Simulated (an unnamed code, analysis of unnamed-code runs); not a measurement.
# V_B in BN (P6_3/mmc), charge −1

One charge state (−1) of a vacancy in BN (P6_3/mmc), run in a cell of 216 host atoms with 1 B taken out.

Method: plane-wave PAW DFT, PBEsol; relaxation and single points of a defect supercell at fixed charge in a uniform background, in the unnamed code.

### 1. Set-up

The cell holds 215 atoms: 107 B and 108 N. Cell: a = 13.011 Å, b = 13.011 Å, c = 13.322 Å, α = 90.0°, β = 90.0°, γ = 120.0°. It derives from BN (space group P6_3/mmc). Nearest the centre at fractional (0.556, 0.556, 0.375): N177 at 1.45 Å, N131 at 1.45 Å, N106 at 1.45 Å, B171 at 2.50 Å, B124 at 2.50 Å, B196 at 2.50 Å, B195 at 2.50 Å, B101 at 2.50 Å. The cell carries charge −1.

Known beforehand: the electronic dielectric constant, (4.79, 4.79, 2.73), and the static one, (6.56, 6.56, 3.17), from a response run on this crystal (DFPT, PBEsol) at that run's own cell.

The cell's shortest repeat is 13.0 Å.

Spin is on, and the cell's moment is fixed at 2 μB.

### 2. Relaxing the atoms, PBEsol

Random displacements of about 0.05 Å break the site symmetry at the start, so that the relaxation can reach a distorted minimum if there is one. Forces are taken at the zone centre alone. The cell holds 1 electron more than the neutral one, with a uniform background that keeps it neutral on the whole. The moment is locked at 2 μB to get this spin state; other moments, where tried, are runs of their own.

Contents of qm1_M2.relax_smeared/input.yaml:

```yaml
crystal:
  lattice:
    - [3.756, 2.168528, 0.0]
    - [-3.756, 2.168528, 0.0]
    - [0.0, 0.0, 6.661]
  atoms:
    - { symbol: B, position: [0.0, 0.66666667, 0.25] }
    - { symbol: B, position: [0.33333333, 0.33333333, 0.25] }
    - { symbol: B, position: [0.66666667, 0.0, 0.25] }
    - { symbol: B, position: [0.0, 0.33333333, 0.75] }
    - { symbol: B, position: [0.33333333, 0.0, 0.75] }
    - { symbol: B, position: [0.66666667, 0.66666667, 0.75] }
    - { symbol: "N", position: [0.0, 0.33333333, 0.25] }
    - { symbol: "N", position: [0.33333333, 0.0, 0.25] }
    - { symbol: "N", position: [0.66666667, 0.66666667, 0.25] }
    - { symbol: "N", position: [0.0, 0.66666667, 0.75] }
    - { symbol: "N", position: [0.33333333, 0.33333333, 0.75] }
    - { symbol: "N", position: [0.66666667, 0.0, 0.75] }
  supercell: [3, 3, 2]
  defects: [{ vacancy: 101 }]
total_charge: -1
basis:
  ecutwfc: 420
  xc_grid: 2
hamiltonian:
  xc: pbesol
kpoints:
  mp_grid: { grid: [1, 1, 1] }
magnetization:
  spin_polarized: true
  initial_magnetization: 2
  spin_locking: { lock_magnetization: hard }
scf:
  occupations: { method: fermi_dirac, width: 0.01 }
  max_iter: 60
output:
  forces: true
  charged_corrections: { epsilon: [4.79, 4.79, 2.73], static_epsilon: [6.56, 6.56, 3.17] }
relax:
  f_tol: 0.01
  max_steps: 80
  random_displacement: { amplitude: 0.05, seed: 7 }
checkpoint:
  write: "../qm1_M2.relax_smeared.run"
  compress: false
  write_wavefunctions: true
  write_every: 100000
```

On the command line:

```sh
dft run input.yaml --threads 4 --pin off --max-ram 18841MiB --backend cpu --events-out ev --progress --plain --runs-dir out
```

Numbers of over 12 decimals in the logs are rounded to 6 here.

Output:

```text
[... repeated set-up lines and file paths are left out, and long positions are rounded to six places ...]
Engine: dft, aarch64-unknown-linux-gnu
Pseudopotentials: kind: paw
Pseudopotential: B, paw, valence charge 3, recommended cutoff 420 eV (normal), B.paw
Pseudopotential: N, paw, valence charge 5, recommended cutoff 420 eV (normal), N.paw
Functional definition: PBEsol
  exchange = pbesol_x
  correlation = pbesol_c
Crystal: 215 atoms, lattice volume = 1953.136 Å³
Basis set: ecut = 420 eV, 38193 PW (Γ), exchange–correlation on 180×180×180 points (8 copies of the dense FFT grid, shifted against one another)
Bands: 647, of which v1, the nominal top of the filled ones, is band 431 counted from 1 (430 counted from 0)
Symmetry: 1 space group operations
k-points: 1
Non-local potential: B, projectors of the file, l = 0: 2, l = 1: 2, l = 2: 1
Non-local potential: N, projectors of the file, l = 0: 2, l = 1: 2, l = 2: 1
PAW form: soft (Blöchl's): semilocal exchange-correlation on the pseudo side does not see the compensation charge
PAW frozen core: B, regenerated for the run's functional, and the local potential with it (the file was generated under x = pbe(κ = 0.804, μ = 0.219515), c = pbe(β = 0.066725))
PAW frozen core: N, regenerated for the run's functional, and the local potential with it (the file was generated under x = pbe(κ = 0.804, μ = 0.219515), c = pbe(β = 0.066725))
PAW one-centre angular grid: B, 110 points (default); XC on 64 Gauss nodes
PAW one-centre angular grid: N, 110 points (default); XC on 64 Gauss nodes
Starting moments: Σ|m| = 2 μB on 215 of 215 sites
Initial wavefunctions: pseudopotential atomic-orbital guess
Functional: x = pbesol(κ = 0.804, μ = 0.123457), c = pbesol(β = 0.046)
SCF iter   1: F=—  HF=-57603.613110 eV  |F-HF|=—  |Δ(HF+E_count)|=         —  Δρ=7.09e-2 (↑7.05e-2 ↓7.09e-2)  dr2=3.77e2  dr2_m=1.29e0  M=2.000 μB ∫|m|=2.043 μB  β_m=0.30  ethr=3.10e-3  ⟨swp⟩=7.0  Hψ=5956  notcnv=0  defer=197
preconditioner: auto → Resta (q_TF=auto, 2.381 Å⁻¹)  ε∞=3.2  [insulator: Δε(μ)=0.640 eV  Ē_g=16.687 eV  σ=0.010 eV  W_gap=1.00  n_scr=406 (ndim 8)  ℏωp=24.7 eV  f_vac=0.000  D(μ)=0.00/eV (n_scr^D=0)  ε∞_Penn≈3.2]
spin=Collinear: Resta preconditioning applied to the charge; magnetization (m = ρ↑ − ρ↓) channel mixes plain (no charge-response kernel on spin).
SCF iter   2: F=—  HF=-57515.640164 eV  |F-HF|=—  |Δ(HF+E_count)|=    8.80e1  Δρ=4.14e-2 (↑4.11e-2 ↓4.14e-2)  dr2=1.26e2  dr2_m=6.54e-1  M=2.000 μB ∫|m|=2.041 μB  β_m=0.48  ethr=3.10e-3  ⟨swp⟩=2.0  Hψ=2366  notcnv=0  defer=418
SCF iter   3: F=—  HF=-57471.619845 eV  |F-HF|=—  |Δ(HF+E_count)|=    4.40e1  Δρ=1.28e-2 (↑1.27e-2 ↓1.28e-2)  dr2=1.06e1  dr2_m=7.39e-2  M=2.000 μB ∫|m|=2.111 μB  β_m=0.63  ethr=3.10e-3  ⟨swp⟩=2.0  Hψ=1752  notcnv=0  defer=418
SCF iter   4: F=—  HF=-57468.020395 eV  |F-HF|=—  |Δ(HF+E_count)|=    3.60e0  Δρ=1.91e-3 (↑1.90e-3 ↓1.91e-3)  dr2=2.73e-1  dr2_m=1.23e-3  M=2.000 μB ∫|m|=2.180 μB  β_m=0.82  ethr=1.23e-3  ⟨swp⟩=3.0  Hψ=2362  notcnv=0  defer=422
SCF iter   5: F=—  HF=-57468.173386 eV  |F-HF|=—  |Δ(HF+E_count)|=   1.53e-1  Δρ=9.12e-4 (↑7.96e-4 ↓9.12e-4)  dr2=5.32e-2  dr2_m=4.25e-4  M=2.000 μB ∫|m|=2.202 μB  β_m=0.77  ethr=3.17e-5  ⟨swp⟩=2.5  Hψ=1567  notcnv=0  defer=422
SCF iter   6: F=—  HF=-57468.181539 eV  |F-HF|=—  |Δ(HF+E_count)|=   8.15e-3  Δρ=4.67e-4 (↑3.56e-4 ↓4.67e-4)  dr2=1.27e-2  dr2_m=1.98e-4  M=2.000 μB ∫|m|=2.206 μB  β_m=0.67  ethr=6.17e-6  ⟨swp⟩=3.0  Hψ=1745  notcnv=0  defer=422
SCF iter   7: F=—  HF=-57468.181697 eV  |F-HF|=—  |Δ(HF+E_count)|=   1.58e-4  Δρ=1.23e-4 (↑1.18e-4 ↓1.23e-4)  dr2=8.79e-4  dr2_m=4.05e-6  M=2.000 μB ∫|m|=2.206 μB  β_m=0.67  ethr=1.47e-6  ⟨swp⟩=3.0  Hψ=1836  notcnv=0  defer=422
SCF iter   8: F=—  HF=-57468.182387 eV  |F-HF|=—  |Δ(HF+E_count)|=   6.90e-4  Δρ=4.50e-5 (↑4.17e-5 ↓4.50e-5)  dr2=1.16e-4  dr2_m=7.84e-7  M=2.000 μB ∫|m|=2.207 μB  β_m=0.71  ethr=1.02e-7  ⟨swp⟩=2.0  Hψ=1895  notcnv=0  defer=422
SCF iter   9: F=—  HF=-57468.182555 eV  |F-HF|=—  |Δ(HF+E_count)|=   1.69e-4  Δρ=1.25e-5 (↑1.20e-5 ↓1.25e-5)  dr2=9.94e-6  dr2_m=4.42e-8  M=2.000 μB ∫|m|=2.207 μB  β_m=0.74  ethr=1.34e-8  ⟨swp⟩=2.0  Hψ=1734  notcnv=0  defer=422
SCF iter  10: F=-57468.182574 eV  HF=-57468.182574 eV  |F-HF|=1.53e-7  |Δ(HF+E_count)|=   1.87e-5  Δρ=3.89e-6 (↑3.50e-6 ↓3.89e-6)  dr2=9.91e-7  dr2_m=1.19e-8  M=2.000 μB ∫|m|=2.207 μB  ethr=2.90e-10  ⟨swp⟩=3.5  Hψ=3029  notcnv=0
SCF 1 converged in 10 iterations: F = -57468.182574 eV  dr2 = 9.91e-7
  greatest PAW one-centre occupation: 0.821 electrons in one spin orbital (limit 2), on the N atom at site 176 (counted from 0), in its partial waves of l = 0
relax step   1: F+E_penalty+E_count = -57468.18257410 eV  Δ(F+E_penalty+E_count) = +0.000e0 eV  max|allowed force component| = 5.143e0 eV/Å  Δτ_max = 0.0000 Å  (10 SCF iters, dr2 threshold 2.50e-6 eV, accepted)
[... the SCF cycles and remarks between the steps are left out from here to the last step ...]
relax step   2: F+E_penalty+E_count = -57476.49146588 eV  Δ(F+E_penalty+E_count) = -8.309e0 eV  max|allowed force component| = 2.205e0 eV/Å  Δτ_max = 0.1268 Å  (7 SCF iters, dr2 threshold 1.00e-4 eV, accepted)
relax step   3: F+E_penalty+E_count = -57479.16337762 eV  Δ(F+E_penalty+E_count) = -2.672e0 eV  max|allowed force component| = 9.193e-2 eV/Å  Δτ_max = 0.0673 Å  (6 SCF iters, dr2 threshold 1.00e-4 eV, accepted)
relax step   4: F+E_penalty+E_count = -57479.16282909 eV  Δ(F+E_penalty+E_count) = +5.485e-4 eV  max|allowed force component| = 4.563e-2 eV/Å  Δτ_max = 0.0721 Å  (7 SCF iters, dr2 threshold 5.28e-7 eV, rejected (line search))
relax step   5: F+E_penalty+E_count = -57479.16643382 eV  Δ(F+E_penalty+E_count) = -3.056e-3 eV  max|allowed force component| = 9.577e-3 eV/Å  Δτ_max = 0.0133 Å  (8 SCF iters, accepted)
SCF iter   1: F=—  HF=-57479.189836 eV  |F-HF|=—  |Δ(HF+E_count)|=         —  Δρ=1.03e-3 (↑1.02e-3 ↓1.03e-3)  dr2=8.22e-2  dr2_m=3.29e-4  M=2.000 μB ∫|m|=2.225 μB  β_m=0.30  ethr=6.15e-5  ⟨swp⟩=5.0  Hψ=3808  notcnv=0  defer=414
SCF iter   2: F=—  HF=-57479.175004 eV  |F-HF|=—  |Δ(HF+E_count)|=   1.48e-2  Δρ=6.92e-4 (↑6.90e-4 ↓6.92e-4)  dr2=3.14e-2  dr2_m=1.79e-4  M=2.000 μB ∫|m|=2.225 μB  β_m=0.56  ethr=9.54e-6  ⟨swp⟩=1.5  Hψ=1491  notcnv=0  defer=414
SCF iter   3: F=—  HF=-57479.166604 eV  |F-HF|=—  |Δ(HF+E_count)|=   8.40e-3  Δρ=9.82e-5 (↑9.48e-5 ↓9.82e-5)  dr2=9.56e-4  dr2_m=1.03e-5  M=2.000 μB ∫|m|=2.224 μB  β_m=0.78  ethr=3.65e-6  ⟨swp⟩=2.0  Hψ=1544  notcnv=0  defer=414
SCF iter   4: F=—  HF=-57479.166391 eV  |F-HF|=—  |Δ(HF+E_count)|=   2.13e-4  Δρ=2.92e-5 (↑2.45e-5 ↓2.92e-5)  dr2=7.44e-5  dr2_m=6.61e-7  M=2.000 μB ∫|m|=2.224 μB  β_m=0.77  ethr=1.11e-7  ⟨swp⟩=2.0  Hψ=1531  notcnv=0  defer=414
SCF iter   5: F=—  HF=-57479.166576 eV  |F-HF|=—  |Δ(HF+E_count)|=   1.85e-4  Δρ=2.08e-5 (↑1.40e-5 ↓2.08e-5)  dr2=2.88e-5  dr2_m=5.42e-7  M=2.000 μB ∫|m|=2.224 μB  β_m=0.69  ethr=8.63e-9  ⟨swp⟩=2.5  Hψ=1942  notcnv=0  defer=414
SCF iter   6: F=—  HF=-57479.166571 eV  |F-HF|=—  |Δ(HF+E_count)|=   4.67e-6  Δρ=7.65e-6 (↑6.03e-6 ↓7.65e-6)  dr2=3.78e-6  dr2_m=6.03e-8  M=2.000 μB ∫|m|=2.224 μB  β_m=0.74  ethr=3.34e-9  ⟨swp⟩=2.5  Hψ=1853  notcnv=0  defer=414
SCF iter   7: F=—  HF=-57479.166571 eV  |F-HF|=—  |Δ(HF+E_count)|=   1.76e-7  Δρ=3.20e-6 (↑2.96e-6 ↓3.20e-6)  dr2=6.68e-7  dr2_m=4.80e-9  M=2.000 μB ∫|m|=2.224 μB  β_m=0.68  ethr=4.38e-10  ⟨swp⟩=2.5  Hψ=1643  notcnv=0  defer=414
SCF iter   8: F=-57479.166571 eV  HF=-57479.166571 eV  |F-HF|=1.88e-8  |Δ(HF+E_count)|=   1.58e-8  Δρ=5.44e-7 (↑5.26e-7 ↓5.44e-7)  dr2=2.16e-8  dr2_m=2.59e-10  M=2.000 μB ∫|m|=2.224 μB  ethr=1.16e-11  ⟨swp⟩=2.0  Hψ=3898  notcnv=0
SCF 6 converged in 8 iterations: F = -57479.166571 eV  dr2 = 2.16e-8
relax step   6: F+E_penalty+E_count = -57479.16657116 eV  Δ(F+E_penalty+E_count) = -1.373e-4 eV  max|allowed force component| = 8.857e-3 eV/Å  Δτ_max = 0.0107 Å  (8 SCF iters, accepted)
NSCF: frozen V_eff on 1 k-points
the band table was solved once a step of the walk had ended and its energy, with any forces and stress, was formed, with the checks that follow a solve (5671 applications of the Hamiltonian). They found nothing against the state; [...]
SCF converged after 8 iterations
Stability checked in part: among states of this total moment the steps that led to this state did not find it unstable. No probe was made; neither looks for a lower state of another moment (fixed_total_moment; see scf.lower_state_search)
Magnetization: 2.0000 μB (432.0000 up, 430.0000 down)
Absolute magnetization: 2.2271 μB (∫|ρ↑−ρ↓|, with the PAW one-centre terms)
Spin contamination: 0.0086 ħ² per cell (⟨S²⟩ above its minimum at these occupations)
Per-site moments (μB) at R_I (Å): [(-3.984929543014474e-6, 0.596089), (-9.299107551779015e-6, 0.595919), (-3.985312997332022e-6, 0.596091), [... 212 left out ...]
Free energy (F): -57479.166571 eV
Harris-Foulkes:  -57479.166571 eV  (|F-HF|=1.88e-8)
Internal energy: -57479.166571 eV  (E = F + TS)
E sigma→0 (E₀):  -57479.166571 eV
Fermi energy:    6.049225 (↑ 7.039254, ↓ 5.983745) eV
--- Per-component energies (eV) ---
  E_band       = -2167.905687
  E_kinetic    = 19701.140138
  E_local      = -37501.602452  (includes V_loc(G=0)·N_el)
  E_nonlocal   = 6257.156158
  E_hartree    = 12051.032684
  E_xc         = -9826.984233
  E_vxc        = -12247.894744  (∫ρ·V_xc dr)
  E_paw        = -21409.047723  (= ΣΔE_a)
  E_vpaw       = -2478.782167  (= ΣTr[D̂ρ^β])
  E_aug_tail   = 0.010657  (compensation charges beyond the density's cutoff)
  E_ewald      = -26755.480543
  E_core_change = 4.608743  (= ΣΔE_core)
  E_smearing   = -0.000000  (= −TS)
  E_closure    = 0.000000  (closes the sum)
  E_deformation_potential = -13.502511  (in the stress; not in F)
  Σ components = -57479.166571   (vs F -57479.166571, Δ=0.00e0)
--- Forces (eV/Å), atoms counted from 1 ---
  atom   1  B     -0.00039617    -0.00079714    -0.00047832
  atom   2  B     -0.00036488    -0.00028647     0.00025709
  [... 97 atoms left out ...]
  atom 100  B      0.00181217     0.00207584     0.00483789
  atom 101  B     -0.00183632     0.00238634    -0.00200277
  [... 3 atoms left out ...]
  atom 105  N     -0.00354143    -0.00202307    -0.00154348
  atom 106  N     -0.00003138    -0.00402780    -0.00204484
  [... 17 atoms left out ...]
  atom 124  B      0.00275312     0.00572070     0.00232725
  [... 6 atoms left out ...]
  atom 131  N      0.00206390    -0.00188389    -0.00260448
  [... 39 atoms left out ...]
  atom 171  B     -0.00302481     0.00364449    -0.00102024
  [... 5 atoms left out ...]
  atom 177  N      0.00109590    -0.00109895    -0.00060604
  [... 17 atoms left out ...]
  atom 195  B     -0.00285447    -0.00407011     0.00100724
  atom 196  B      0.00070685    -0.00233512    -0.00268315
  [... 19 atoms left out ...]
  max |Σ_I F_I| component: 8.56e-5 eV/Å
--- Charged-cell corrections in eV (Makov–Payne, q = -1.000 e, ε = [6.560, 6.560, 3.170]) ---
  F (periodic)     = -57479.166571  (uncorrected; the corrections below are reported, never added to it)
  E_corr1          = +0.295126  (monopole, q²α_M/2ε̄L, of the cell on which ε is isotropic)
  F Makov-Payne    = -57478.871445  (F + E_corr1; no measured alignment; for a localised charge, not one spread in a band: unchecked)
  no potential alignment in this run, which stands beside a crystal: run the host's input off dft write-host-input, and read the two finished runs by dft place-levels (neither reads a slab, a wire or a sheet, whose cell leaves a vacuum)
--- Band table (eV) ---
  k-point 0 ↑: bands = ["-13.3134", "-13.1046", "-13.0771", "-12.7282", [... 639 left out ...] "16.1750", "16.1750", "16.1851", "16.2027"]
  k-point 0 ↓: bands = ["-13.3133", "-13.1047", "-13.0758", "-12.7148", [... 639 left out ...] "16.1761", "16.1761", "16.1861", "16.2042"]
--- Relaxed structure (6 steps of the walk, 5 accepted, 0 SCFs on fresh bases) ---
  F+E_penalty+E_count = -57479.16657116 eV   max|allowed force component| = 8.857e-3 eV/Å
  atoms:
    - { symbol: B, position: [0.000318, 0.222351, 0.125530] }
    - { symbol: B, position: [0.111497, 0.111312, 0.125647] }
    [... 97 atoms left out ...]
    - { symbol: B, position: [0.335336, 0.445681, 0.375251] }
    - { symbol: B, position: [0.445877, 0.335134, 0.375338] }
    [... 3 atoms left out ...]
    - { symbol: N, position: [0.332509, 0.555547, 0.375241] }
    - { symbol: N, position: [0.439535, 0.439335, 0.375328] }
    [... 17 atoms left out ...]
    - { symbol: B, position: [0.445181, 0.665416, 0.375281] }
    [... 6 atoms left out ...]
    - { symbol: N, position: [0.555748, 0.671813, 0.375376] }
    [... 39 atoms left out ...]
    - { symbol: B, position: [0.665612, 0.444991, 0.375335] }
    [... 5 atoms left out ...]
    - { symbol: N, position: [0.671984, 0.555548, 0.375359] }
    [... 17 atoms left out ...]
    - { symbol: B, position: [0.666312, 0.775982, 0.375324] }
    - { symbol: B, position: [0.776166, 0.666102, 0.375326] }
    [... 19 atoms left out ...]
```

Run time: 8 min. Hardware: 4 threads of Arm Neoverse V2, shared host; peak memory 6.7 GiB; 32 min of CPU time.

The steps of the relaxation:

```csv
step,energy less that of the first step (eV),largest force component (eV/Å)
1,0.0000,5.1430
2,-8.3089,2.2054
3,-10.9808,0.0919
4,-10.9803,0.0456
5,-10.9839,0.0096
6,-10.9840,0.0089
```

Relaxation step 4 was tried and not accepted.

The atoms that moved most (Å, from the sites as typed, ahead of the random displacement, the mean shift of all atoms taken out):

```csv
atom,dx,dy,dz,length
N106,0.000,-0.067,0.004,0.067
N177,0.058,0.033,0.004,0.067
N131,-0.058,0.033,0.004,0.067
B122,0.003,-0.002,0.038,0.038
B168,-0.003,-0.002,0.038,0.038
B98,0.000,0.003,0.038,0.038
B180,-0.003,-0.002,-0.037,0.038
B109,0.000,0.003,-0.037,0.037
```

The largest force component ends at 0.0089 eV/Å, within the tolerance of 0.01 eV/Å. The energy fell by 10.98 eV, counted from the randomly displaced start.

The atoms nearest to the centre after the run:

```csv
atom,distance (Å)
N106,1.511
N131,1.511
N177,1.515
B100,2.481
B124,2.482
B101,2.484
B195,2.484
B196,2.486
B171,2.486
```

(Part 1 of 2 ends here.)

[Logs are printed without paths, hosts, clocks, repeated set-up lines and the standing remarks that a program may print on its own settings, such as how far it seeks lower states.]

[Hosts, paths, dates, database ids (printed as entryN), source tags and the programs' standing remarks are cut or masked in the printed files.]

[A defect's name tells the site on which it was built; relaxed atoms can leave that site.]

[For some hosts the program warned that the k-mesh of the response run may be too coarse for force constants and the static dielectric constant; such warnings are not shown here.]
